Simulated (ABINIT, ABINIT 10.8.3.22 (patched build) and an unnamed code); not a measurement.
# KMgF3 (Pm-3m): Bethe-Salpeter spectra with ABINIT

Wanted: excitons and ε₂ of KMgF3 (Pm-3m), with cost.

Calculated with ABINIT 10.8.3.22 (patched build) and the unnamed code; PBE and many-body steps on it, plane waves.

**1. The structure**

The structure is cubic, space group Pm-3m (No. 221). The conventional cell has a = 3.986 Å, b = 3.986 Å, c = 3.986 Å, α = 90.00°, β = 90.00°, γ = 90.00°. K has 12 F at 2.82 Å nearest. Nearest to Mg lie 6 F at 1.99 Å. Nearest to F lie 2 Mg at 1.99 Å and 4 K at 2.82 Å. Farther neighbours and most contacts between anions are not listed.

The cell and positions come from the Crystallography Open Database and are kept as given unless a step says otherwise.

**2. Empty states on the mesh, 2×2×2 mesh, 55 bands**

This step: ABINIT 10.8.3.22 (patched build); DFT, PBE, plane waves, norm-conserving pseudopotentials.

The sums over transitions need many empty states on a uniform mesh; this step solves for them.

The input, run.abi:

```
acell 3*1.0 Angstrom
rprim 
  3.985900000000 0.000000000000 0.000000000000
  0.000000000000 3.985900000000 0.000000000000
  0.000000000000 0.000000000000 3.985900000000
ntypat 3
znucl 19 12 9
natom 5
typat 1 2 3 3 3
xred 
  0.500000000000 0.500000000000 0.500000000000
  0.000000000000 0.000000000000 0.000000000000
  0.500000000000 0.000000000000 0.000000000000
  0.000000000000 0.500000000000 0.000000000000
  0.000000000000 0.000000000000 0.500000000000
pp_dirpath "pseudos"
pseudos "K.upf, Mg.upf, F.upf"
ecut 38
ngkpt 2 2 2
nshiftk 1
shiftk 0 0 0
kptopt 1
chksymbreak 0
iscf -2
irdden 1
istwfk *1
nband 55
nbdbuf 4
tolwfr 1e-09
nstep 60
prtvol 0
indata_prefix "in"
outdata_prefix "out"
tmpdata_prefix "tmp"
```

The run is started by

```sh
> abinit run.abi > log
```

Numbers of over 12 decimals in the logs are rounded to 6 here.

Output:

```text
.Version 10.8.3.22 of ABINIT. v10.8.2 released Aug 2026.

 Symmetries : space group Pm -3 m (#221); Bravais cP (primitive cubic)
[... echo of the input left out ...]
== DATASET  1 ==================================================================
-   mpi_nproc: 1, omp_nthreads: -1 (-1 if OMP is not activated)

--- !DatasetInfo
iteration_state: {dtset: 1, }
dimensions: {natom: 5, nkpt: 4, mband: 55, nsppol: 1, nspinor: 1, nspden: 1, mpw: 4801, }
cutoff_energies: {ecut:  38.0, pawecutdg:  -1.0, }
[...]
0.73901    0.82475    0.82475    0.94193    0.94193    0.94193    0.95852    0.95852
   0.95852    1.00106    1.10317    1.10317    1.16221    1.16221    1.16221    1.19429
   1.19429    1.19429    1.29579    1.29579    1.35589    1.44168    1.58014
 prteigrs : prtvol=0 or 1, do not print more k-points.

== END DATASET(S) ==============================================================
================================================================================

 -outvars: echo values of variables after computation  --------
            nband          55
             nkpt           4
          spgroup         221
 [... the other variables as echoed above ...]

 Calculation completed.
```

It took 19 s on 1 MPI rank of Arm Neoverse V2, shared host; peak memory 0.08 GiB.

Numbers from this step:

```
gap                                                           : 7.354 eV
k of the valence top                                          : 0.5, 0.5, 0.5
k of the conduction bottom                                    : 0, 0, 0
least direct gap                                              : 7.679 eV
k points computed                                             : 4
lowest point of the top converged band, above the valence top : 31.70 eV
```

On this mesh the gap is 7.354 eV.

The density comes from a self-consistent run that is not shown.

**3. Screening, 2×2×2 mesh, 51 bands, screening to 98 eV**

The RPA dielectric matrix is built and inverted for each q.

This step: RPA screening on PBE, plane waves, norm-conserving pseudopotentials.

run.abi, as its differences from that of step 2:

```diff
@@ -23,10 +23,11 @@
 chksymbreak 0
-iscf -2
-irdden 1
 istwfk *1
-nband 55
-nbdbuf 4
-tolwfr 1e-09
-nstep 60
-prtvol 0
+occopt 1
+irdwfk 1
+optdriver 3
+nband 51
+ecuteps 3.6
+inclvkb 2
+awtr 1
+symchi 1
 indata_prefix "in"
```

The run is started by

```sh
> abinit run.abi > log
```

Output:

```text
.Version 10.8.3.22 of ABINIT. v10.8.2 released Aug 2026.

 Symmetries : space group Pm -3 m (#221); Bravais cP (primitive cubic)
[... echo of the input left out ...]
== DATASET  1 ==================================================================
-   mpi_nproc: 1, omp_nthreads: -1 (-1 if OMP is not activated)

--- !DatasetInfo
iteration_state: {dtset: 1, }
dimensions: {natom: 5, nkpt: 4, mband: 51, nsppol: 1, nspinor: 1, nspden: 1, mpw: 4801, }
cutoff_energies: {ecut:  38.0, pawecutdg:  -1.0, }
[...]
--------------------------------------------------------------------------------
[... chi0 elements left out ...]
 For q-point:  0.000010 0.000020 0.000030
  dielectric constant =   1.9973
  dielectric constant without local fields =   2.1162

  Average fulfillment of the sum rule on Im[epsilon] for q-point    1 :     24.48  [%]
[... wings left out ...]
  q-point number  2        q = ( 0.500000, 0.000000, 0.000000) [r.l.u.]
--------------------------------------------------------------------------------
[... chi0 elements left out ...]
  Average fulfillment of the sum rule on Im[epsilon] for q-point    2 :     32.15  [%]

 [... 2 further q-points ...]
```

Elapsed: 10 s, on 1 MPI rank; peak memory 0.21 GiB.

Numbers from this step:

```
ε∞ with local fields, on this mesh, along the program's q direction : 1.997
the same without local fields                                       : 2.116
plasma frequency                                                    : 29.51 eV
plane waves in the screening matrix                                 : 147
```

Local fields lower ε∞ by 6 %. On a Γ-centred mesh this coarse the value itself is usually too large, while a short band sum pulls it down.

**4. Self-energy, 2×2×2 mesh, 51 bands, screening to 98 eV**

The self-energy is evaluated for the states that the input lists, and the levels follow from it, in one-shot runs by the linearised quasiparticle equation.

This step: G0W0 on PBE, plane waves, norm-conserving pseudopotentials.

run.abi, as its differences from that of step 3:

```diff
@@ -26,8 +26,17 @@
 irdwfk 1
-optdriver 3
+optdriver 4
 nband 51
+gwcalctyp 0
+ecutsigx 38
+symsigma 1
+nkptgw 2
+kptgw 
+  0.5000000000 0.5000000000 0.5000000000
+  0.0000000000 0.0000000000 0.0000000000
+bdgw 
+  18 23
+  18 23
 ecuteps 3.6
-inclvkb 2
-awtr 1
-symchi 1
+irdscr 1
+ppmodel 1
 indata_prefix "in"
```

The run is started by

```sh
> abinit run.abi > log
```

Output:

```text
.Version 10.8.3.22 of ABINIT. v10.8.2 released Aug 2026.

 Symmetries : space group Pm -3 m (#221); Bravais cP (primitive cubic)
[... echo of the input left out ...]
== DATASET  1 ==================================================================
-   mpi_nproc: 1, omp_nthreads: -1 (-1 if OMP is not activated)

--- !DatasetInfo
iteration_state: {dtset: 1, }
dimensions: {natom: 5, nkpt: 4, mband: 51, nsppol: 1, nspinor: 1, nspden: 1, mpw: 4801, }
cutoff_energies: {ecut:  38.0, pawecutdg:  -1.0, }
[...]
Band     E0 <VxcDFT>   SigX SigC(E0)      Z dSigC/dE  Sig(E)    E-E0       E
[...]
22  10.942 -10.106  -4.678  -2.395   0.902  -0.109  -7.371   2.735  13.677
       23  10.942 -10.106  -4.678  -2.395   0.902  -0.109  -7.371   2.735  13.677

== END DATASET(S) ==============================================================
================================================================================

 -outvars: echo values of variables after computation  --------
           etotal      0.0000000000E+00
            nband          51
             nkpt           4
          spgroup         221
 [... the other variables as echoed above ...]

 Calculation completed.
```

It took 5.7 s on 1 MPI rank; peak memory 0.25 GiB.

Numbers from this step:

```yaml
g0w0_gap_on_the_points_computed: 11.31 eV
starting_gap_on_the_mesh: 7.354 eV
k_of_the_valence_top: 0.5, 0.5, 0.5
k_of_the_conduction_bottom: 0, 0, 0
least_direct_g0w0_gap_on_the_computed_points: 11.67 eV
```

The gap on the mesh goes from 7.35 eV to 11.31 eV, a correction of +3.96 eV.

The gap opens by 3.959 eV; the next steps shift the empty bands rigidly by 3.959 eV.

**5. Excitons**

Light makes an electron and a hole together. The Bethe-Salpeter equation adds their screened attraction and their exchange, in a window of bands around the gap.

This step: Bethe-Salpeter equation on PBE with a scissors shift, plane waves, norm-conserving pseudopotentials.

run.abi, as its differences from that of step 4:

```diff
@@ -26,17 +26,17 @@
 irdwfk 1
-optdriver 4
-nband 51
-gwcalctyp 0
-ecutsigx 38
-symsigma 1
-nkptgw 2
-kptgw 
-  0.5000000000 0.5000000000 0.5000000000
-  0.0000000000 0.0000000000 0.0000000000
-bdgw 
-  18 23
-  18 23
+optdriver 99
+bs_calctype 1
+mbpt_sciss 3.959 eV
+bs_loband 12
+nband 26
+bs_exchange_term 1
+bs_coulomb_term 11
+bs_coupling 0
+bs_algorithm 1
+bs_freq_mesh 0 18 0.1 eV
+zcut 0.15 eV
 ecuteps 3.6
+ecutwfn 19
+inclvkb 2
 irdscr 1
-ppmodel 1
 indata_prefix "in"
```

The run is started by

```sh
> abinit run.abi > log
```

Output:

```text
.Version 10.8.3.22 of ABINIT. v10.8.2 released Aug 2026.

 Symmetries : space group Pm -3 m (#221); Bravais cP (primitive cubic)
[... echo of the input left out ...]
== DATASET  1 ==================================================================
-   mpi_nproc: 1, omp_nthreads: -1 (-1 if OMP is not activated)

--- !DatasetInfo
iteration_state: {dtset: 1, }
dimensions: {natom: 5, nkpt: 4, mband: 26, nsppol: 1, nspinor: 1, nspden: 1, mpw: 1743, }
cutoff_energies: {ecut:  19.0, pawecutdg:  -1.0, }
electrons: {nelect:   4.00000000E+01, charge:   0.00000000E+00, occopt:   1.00000000E+00, tsmear:   1.00000000E-02, }

 Exciton: Calculation of dielectric properties by solving the Bethe-Salpeter equation
 in frequency domain and reciprocal space on a transitions basis set.
 Based on a program developed by L. Reining, V. Olevano, F. Sottile,
 S. Albrecht, and G. Onida. Incorporated in ABINIT by M. Giantomassi.

.Using double precision arithmetic ; gwpc =  8

[... cell and pseudopotentials left out ...]
--------------------------------------------------------------------------------

 ==== K-mesh for the wavefunctions ====
 Number of points in the irreducible wedge :     4
[... list of points left out ...]
 Together with 48 symmetry operations and time-reversal symmetry
 yields     8 points in the full Brillouin Zone.

 ==== Q-mesh for the screening function ====
 Number of points in the irreducible wedge :     4
[... list of points left out ...]
 Together with 48 symmetry operations and time-reversal symmetry
 yields     8 points in the full Brillouin Zone.

 vcoul_init : cutoff-mode = AUXILIARY_FUNCTION
 q-points for optical limit:   1
     1)      0.000010    0.000020    0.000030
 setmesh: FFT mesh size selected  =    24x   24x   24
          total number of points  =        13824

 ==== Fundamental parameters for the solution of the Bethe-Salpeter equation: ====
 Algorithm: Direct diagonalization.
 Dimension of the v, W matrices,  npweps  = 147
 Cutoff for the wavefunctions,    npwwfn  = 1743
 Number of k-points in the IBZ,   nkibz   = 4
 Highest empty band included,     nband   = 26
 === Spin UP ===
 Number of resonant transitions          432
 Lowest occupied state                   12
 Highest occupied state                  20
 Lowest unoccupied state                 21
 Highest unoccupied state                26
 Minimum frequency [eV]           Emin    =   0.00
 Maximum frequency [eV]           Emax    =  18.00
 Frequency step [eV]              dE      =   0.10
 Lorentzian broadening [eV]       eta     =   0.15
 RPA L0 with KS energies and KS wavefunctions
 Scissors operator energy [eV] =          3.96
 Local fields effects (v term) included
 Excitonic effects (W term) included
 Full W_GG' included
 W is read from an external SCR file
 Resonant-only calculation (Hermitian case)

 Calculating epsilon_Macro(q-->0,w), along the following directions:
 q = (  1.198796  0.000000  0.000000) [r.l.u.]
 q = (  0.000000  1.198796  0.000000) [r.l.u.]
 q = (  0.000000  0.000000  1.198796) [r.l.u.]
 q = (  1.198796  0.000000  0.000000) [r.l.u.]
 q = (  0.000000  1.198796  0.000000) [r.l.u.]
 q = (  0.000000  0.000000  1.198796) [r.l.u.]
 Number of electrons calculated from density =   39.9158; Expected =   40.0000
 average of density, n =  0.093405
 r_s =    1.3672
 omega_plasma =   29.4809 [eV]

. Writing resonant excitonic Hamiltonian on file out_BSR; file size=   0.00 [Gb].
 Direct diagonalization of the resonant excitonic Hamiltonian, Matrix size= 432
. Using LAPACK sequential version.
 Excitonic eigenvalues in eV up to n=   32
   9.12347   9.12348   9.12353   9.41408   9.41408   9.41429  11.12605  11.12680
  11.12683  11.63726  11.63727  11.63851  11.67894  11.67962  11.67962  12.04834
  12.04837  12.04838  12.10774  12.10822  12.10823  12.15889  12.15889  12.17905
  12.24166  12.24168  12.24217  12.24816  12.24879  12.24886  12.31539  12.31591

 First excitonic eigenvalue=    9.12 [eV]
 Last  excitonic eigenvalue=   19.66 [eV]

 GW  direct gap      11.64  0.00 [eV]
 EXC direct gap       9.12  0.00 [eV]
 EXC binding energy   2.51  0.00 [eV]

 Excitonic eigenvalues up to the GW energy gap [eV]
  1 (  9.12  0.00)
  2 (  9.12  0.00)
  3 (  9.12  0.00)
  4 (  9.41  0.00)
  5 (  9.41  0.00)
  6 (  9.41  0.00)
  7 ( 11.13  0.00)
  8 ( 11.13  0.00)
  9 ( 11.13  0.00)
 10 ( 11.64  0.00)
 11 ( 11.64  0.00)

 Macroscopic dielectric function:
 omega [eV] <KS_RPA_nlf>  <GW_RPA_nlf>  <BSE>
   0.0000   1.5052   0.0000   1.3707   0.0000   1.4922   0.0000
   0.1000   1.5052   0.0001   1.3707   0.0001   1.4923   0.0001
   0.2000   1.5054   0.0003   1.3708   0.0001   1.4924   0.0002
   0.3000   1.5056   0.0004   1.3709   0.0002   1.4926   0.0004
   0.4000   1.5059   0.0006   1.3710   0.0002   1.4929   0.0005
   0.5000   1.5063   0.0007   1.3711   0.0003   1.4933   0.0006
   0.6000   1.5068   0.0008   1.3713   0.0003   1.4937   0.0007
   0.7000   1.5074   0.0010   1.3715   0.0004   1.4943   0.0009
   0.8000   1.5081   0.0011   1.3718   0.0004   1.4949   0.0010
   0.9000   1.5089   0.0013   1.3721   0.0005   1.4956   0.0011

 Writing KS-RPA macroscopic dielectric function without local fields to file: out_RPA_NLF_MDF
 Writing GW-RPA macroscopic dielectric function without local fields to file: out_GW_NLF_MDF
 Writing EXC Macroscopic dielectric function to file: out_EXC_MDF

== END DATASET(S) ==============================================================
================================================================================

 -outvars: echo values of variables after computation  --------
           etotal      0.0000000000E+00
            nband          26
             nkpt           4
          spgroup         221
 [... the other variables as echoed above ...]

 Calculation completed.
```

It took 16 s on 1 MPI rank; peak memory 0.09 GiB.

Numbers from this step:

```yaml
direct_gap_of_the_transition_levels: 11.64 eV
transitions_in_the_window: 432
first_strong_exciton_over_a_fiftieth_of_the_strongest_listed: 9.123 eV
lowest_state: 9.123 eV
binding_of_the_lowest_state_below_the_direct_gap: 2.515 eV
coulomb_term_of_one_mesh_cell: 2.568 eV
```

The binding is 0.98 times the screened Coulomb term of one mesh cell (2.57 eV), so it is not shown settled.

The lowest state lies at 9.123 eV, 2.515 eV under the direct gap.

Lines within 3 meV are set at the lowest of them, and the highest group, which the list may cut short, is left out. Lines of the exciton spectrum (strongest = 100):

```tsv
position (eV)	lines merged	oscillator strength, relative
9.123	3	89
9.414	3	0.0
11.126	3	2.5
11.637	3	0.0
11.679	3	100
```

The ε₂ has structure finer than the step of the table below, so its rows give means over 0.5 eV, whole bins alone (the curve runs from 0 to 18 eV). Peaks (eV: height): BSE 9.10: 5.62, 11.70: 6.43, 14.40: 1.99, 15.50: 1.31; no electron-hole interaction 11.60: 2.47, 15.00: 3.97, 15.80: 1.67, 16.80: 1.93, 17.70: 2.63; Kohn-Sham, no shift 7.70: 2.58, 11.00: 4.16, 11.80: 1.67, 12.80: 1.95, 13.70: 2.72, 15.70: 1.11.

Mean over the three Cartesian directions of q; broadening 0.15 eV; transition window only. Limits: finite bands, cutoff and mesh; coarse k mesh; exciton not shown settled in the k mesh. ε₂ against photon energy; means over each step:

```tsv
photon energy (eV)	BSE	no electron-hole interaction	Kohn-Sham, no shift
0.5	6.2e-4	2.8e-4	7.0e-4
1.0	0.00127	5.2e-4	0.00140
1.5	0.00194	7.7e-4	0.00218
2.0	0.00268	0.00106	0.00302
2.5	0.00352	0.00134	0.00400
3.0	0.00450	0.00166	0.00513
3.5	0.00558	0.00202	0.00652
4.0	0.00701	0.00240	0.00833
4.5	0.00873	0.00282	0.0108
5.0	0.0110	0.00332	0.0143
5.5	0.0141	0.00392	0.0200
6.0	0.0186	0.00459	0.0306
6.5	0.0254	0.00542	0.0555
7.0	0.0371	0.00646	0.157
7.5	0.0604	0.00780	1.28
8.0	0.120	0.00954	0.746
8.5	0.396	0.0120	0.133
9.0	3.17	0.0156	0.0962
9.5	1.21	0.0215	0.136
10.0	0.243	0.0326	0.390
10.5	0.200	0.0598	1.97
11.0	0.496	0.179	2.92
11.5	3.24	1.41	1.31
12.0	2.05	0.608	1.21
12.5	0.468	0.125	1.04
13.0	0.361	0.0973	1.20
13.5	0.375	0.144	1.45
14.0	0.630	0.454	1.16
14.5	1.25	2.10	0.666
15.0	0.406	2.83	0.487
15.5	0.935	1.32	0.611
16.0	0.569	1.13	0.350
16.5	0.349	1.13	0.0677
17.0	0.265	1.09	0.0347
17.5	0.533	1.59	0.0229
```

**6. Triplet (no exchange term)**

run.abi, as its differences from that of step 5:

```diff
@@ -30,4 +30,4 @@
 bs_loband 12
-nband 26
-bs_exchange_term 1
+nband 23
+bs_exchange_term 0
 bs_coulomb_term 11
@@ -35,3 +35,3 @@
 bs_algorithm 1
-bs_freq_mesh 0 18 0.1 eV
+bs_freq_mesh 0 16 0.1 eV
 zcut 0.15 eV
```

The run is started by

```sh
> abinit run.abi > log
```

Output:

```text
.Version 10.8.3.22 of ABINIT. v10.8.2 released Aug 2026.

 Symmetries : space group Pm -3 m (#221); Bravais cP (primitive cubic)
[... echo of the input left out ...]
== DATASET  1 ==================================================================
-   mpi_nproc: 1, omp_nthreads: -1 (-1 if OMP is not activated)

--- !DatasetInfo
iteration_state: {dtset: 1, }
dimensions: {natom: 5, nkpt: 4, mband: 23, nsppol: 1, nspinor: 1, nspden: 1, mpw: 1743, }
cutoff_energies: {ecut:  19.0, pawecutdg:  -1.0, }
electrons: {nelect:   4.00000000E+01, charge:   0.00000000E+00, occopt:   1.00000000E+00, tsmear:   1.00000000E-02, }

 Exciton: Calculation of dielectric properties by solving the Bethe-Salpeter equation
 in frequency domain and reciprocal space on a transitions basis set.
 Based on a program developed by L. Reining, V. Olevano, F. Sottile,
 S. Albrecht, and G. Onida. Incorporated in ABINIT by M. Giantomassi.

.Using double precision arithmetic ; gwpc =  8

[... cell and pseudopotentials left out ...]
--------------------------------------------------------------------------------

 ==== K-mesh for the wavefunctions ====
 Number of points in the irreducible wedge :     4
[... list of points left out ...]
 Together with 48 symmetry operations and time-reversal symmetry
 yields     8 points in the full Brillouin Zone.

 ==== Q-mesh for the screening function ====
 Number of points in the irreducible wedge :     4
[... list of points left out ...]
 Together with 48 symmetry operations and time-reversal symmetry
 yields     8 points in the full Brillouin Zone.

 vcoul_init : cutoff-mode = AUXILIARY_FUNCTION
 q-points for optical limit:   1
     1)      0.000010    0.000020    0.000030
 setmesh: FFT mesh size selected  =    24x   24x   24
[...]
average of density, n =  0.093405
 r_s =    1.3672
 omega_plasma =   29.4809 [eV]

. Writing resonant excitonic Hamiltonian on file out_BSR; file size=   0.00 [Gb].
 Direct diagonalization of the resonant excitonic Hamiltonian, Matrix size= 216
. Using LAPACK sequential version.
 Excitonic eigenvalues in eV up to n=   32
   9.09958   9.10011   9.10658   9.35400   9.35754   9.35941  10.95980  10.96092
  10.96588  11.59965  11.61497  11.62677  11.68982  11.69864  11.72017  12.02816
  12.02850  12.03198  12.09629  12.10263  12.10538  12.20149  12.20153  12.21590
  12.27336  12.27418  12.27540  12.29523  12.29659  12.29758  12.31511  12.31550

 First excitonic eigenvalue=    9.10 [eV]
 Last  excitonic eigenvalue=   17.54 [eV]

 GW  direct gap      11.64  0.00 [eV]
 EXC direct gap       9.10  0.00 [eV]
 EXC binding energy   2.54  0.00 [eV]

 Excitonic eigenvalues up to the GW energy gap [eV]
  1 (  9.10  0.00)
  2 (  9.10  0.00)
  3 (  9.11  0.00)
[...]
11 ( 11.61  0.00)
 12 ( 11.63  0.00)

 Macroscopic dielectric function:
 omega [eV] <KS_RPA_nlf>  <GW_RPA_nlf>  <BSE>
   0.0000   1.3829   0.0000   1.2755   0.0000   1.3734   0.0000
   0.1000   1.3829   0.0001   1.2755   0.0000   1.3735   0.0001
   0.2000   1.3830   0.0002   1.2755   0.0001   1.3736   0.0002
[...]
0.8000   1.3854   0.0010   1.2764   0.0003   1.3757   0.0009
   0.9000   1.3861   0.0011   1.2766   0.0004   1.3763   0.0010

 Writing KS-RPA macroscopic dielectric function without local fields to file: out_RPA_NLF_MDF
 Writing GW-RPA macroscopic dielectric function without local fields to file: out_GW_NLF_MDF
 Writing EXC Macroscopic dielectric function to file: out_EXC_MDF

== END DATASET(S) ==============================================================
================================================================================

 -outvars: echo values of variables after computation  --------
           etotal      0.0000000000E+00
            nband          23
             nkpt           4
          spgroup         221
 [... the other variables as echoed above ...]

 Calculation completed.
```

Run time: 7.2 s. Hardware: 1 MPI rank; peak memory 0.09 GiB.

The lowest triplet lies at 9.100 eV; without spin-orbit coupling triplets are dark, so no spectrum is read.

(Part 1 of 3 ends here.)

[Paths, hosts, dates, memory and timing lines, banners, echoed tables and standing remarks are left out of the program output.]

[Logs are printed without paths, hosts, clocks, repeated set-up lines and the standing remarks that a program may print on its own settings, such as how far it seeks lower states.]

[Runs of the session that timed out or met a known fault of the program may be left out.]

[Hosts, paths, dates, database ids (printed as entryN), source tags and the programs' standing remarks are cut or masked in the printed files.]

[G0W0 gaps are taken among the corrected bands and points alone; a level outside them can change the order at an edge.]

[Where the unnamed code stands beside ABINIT at settings called matched, ABINIT's density can come from a denser mesh and the files from another edition; pairs whose starting gaps differed by over 0.03 eV were left out, so agreement reads better than it is.]
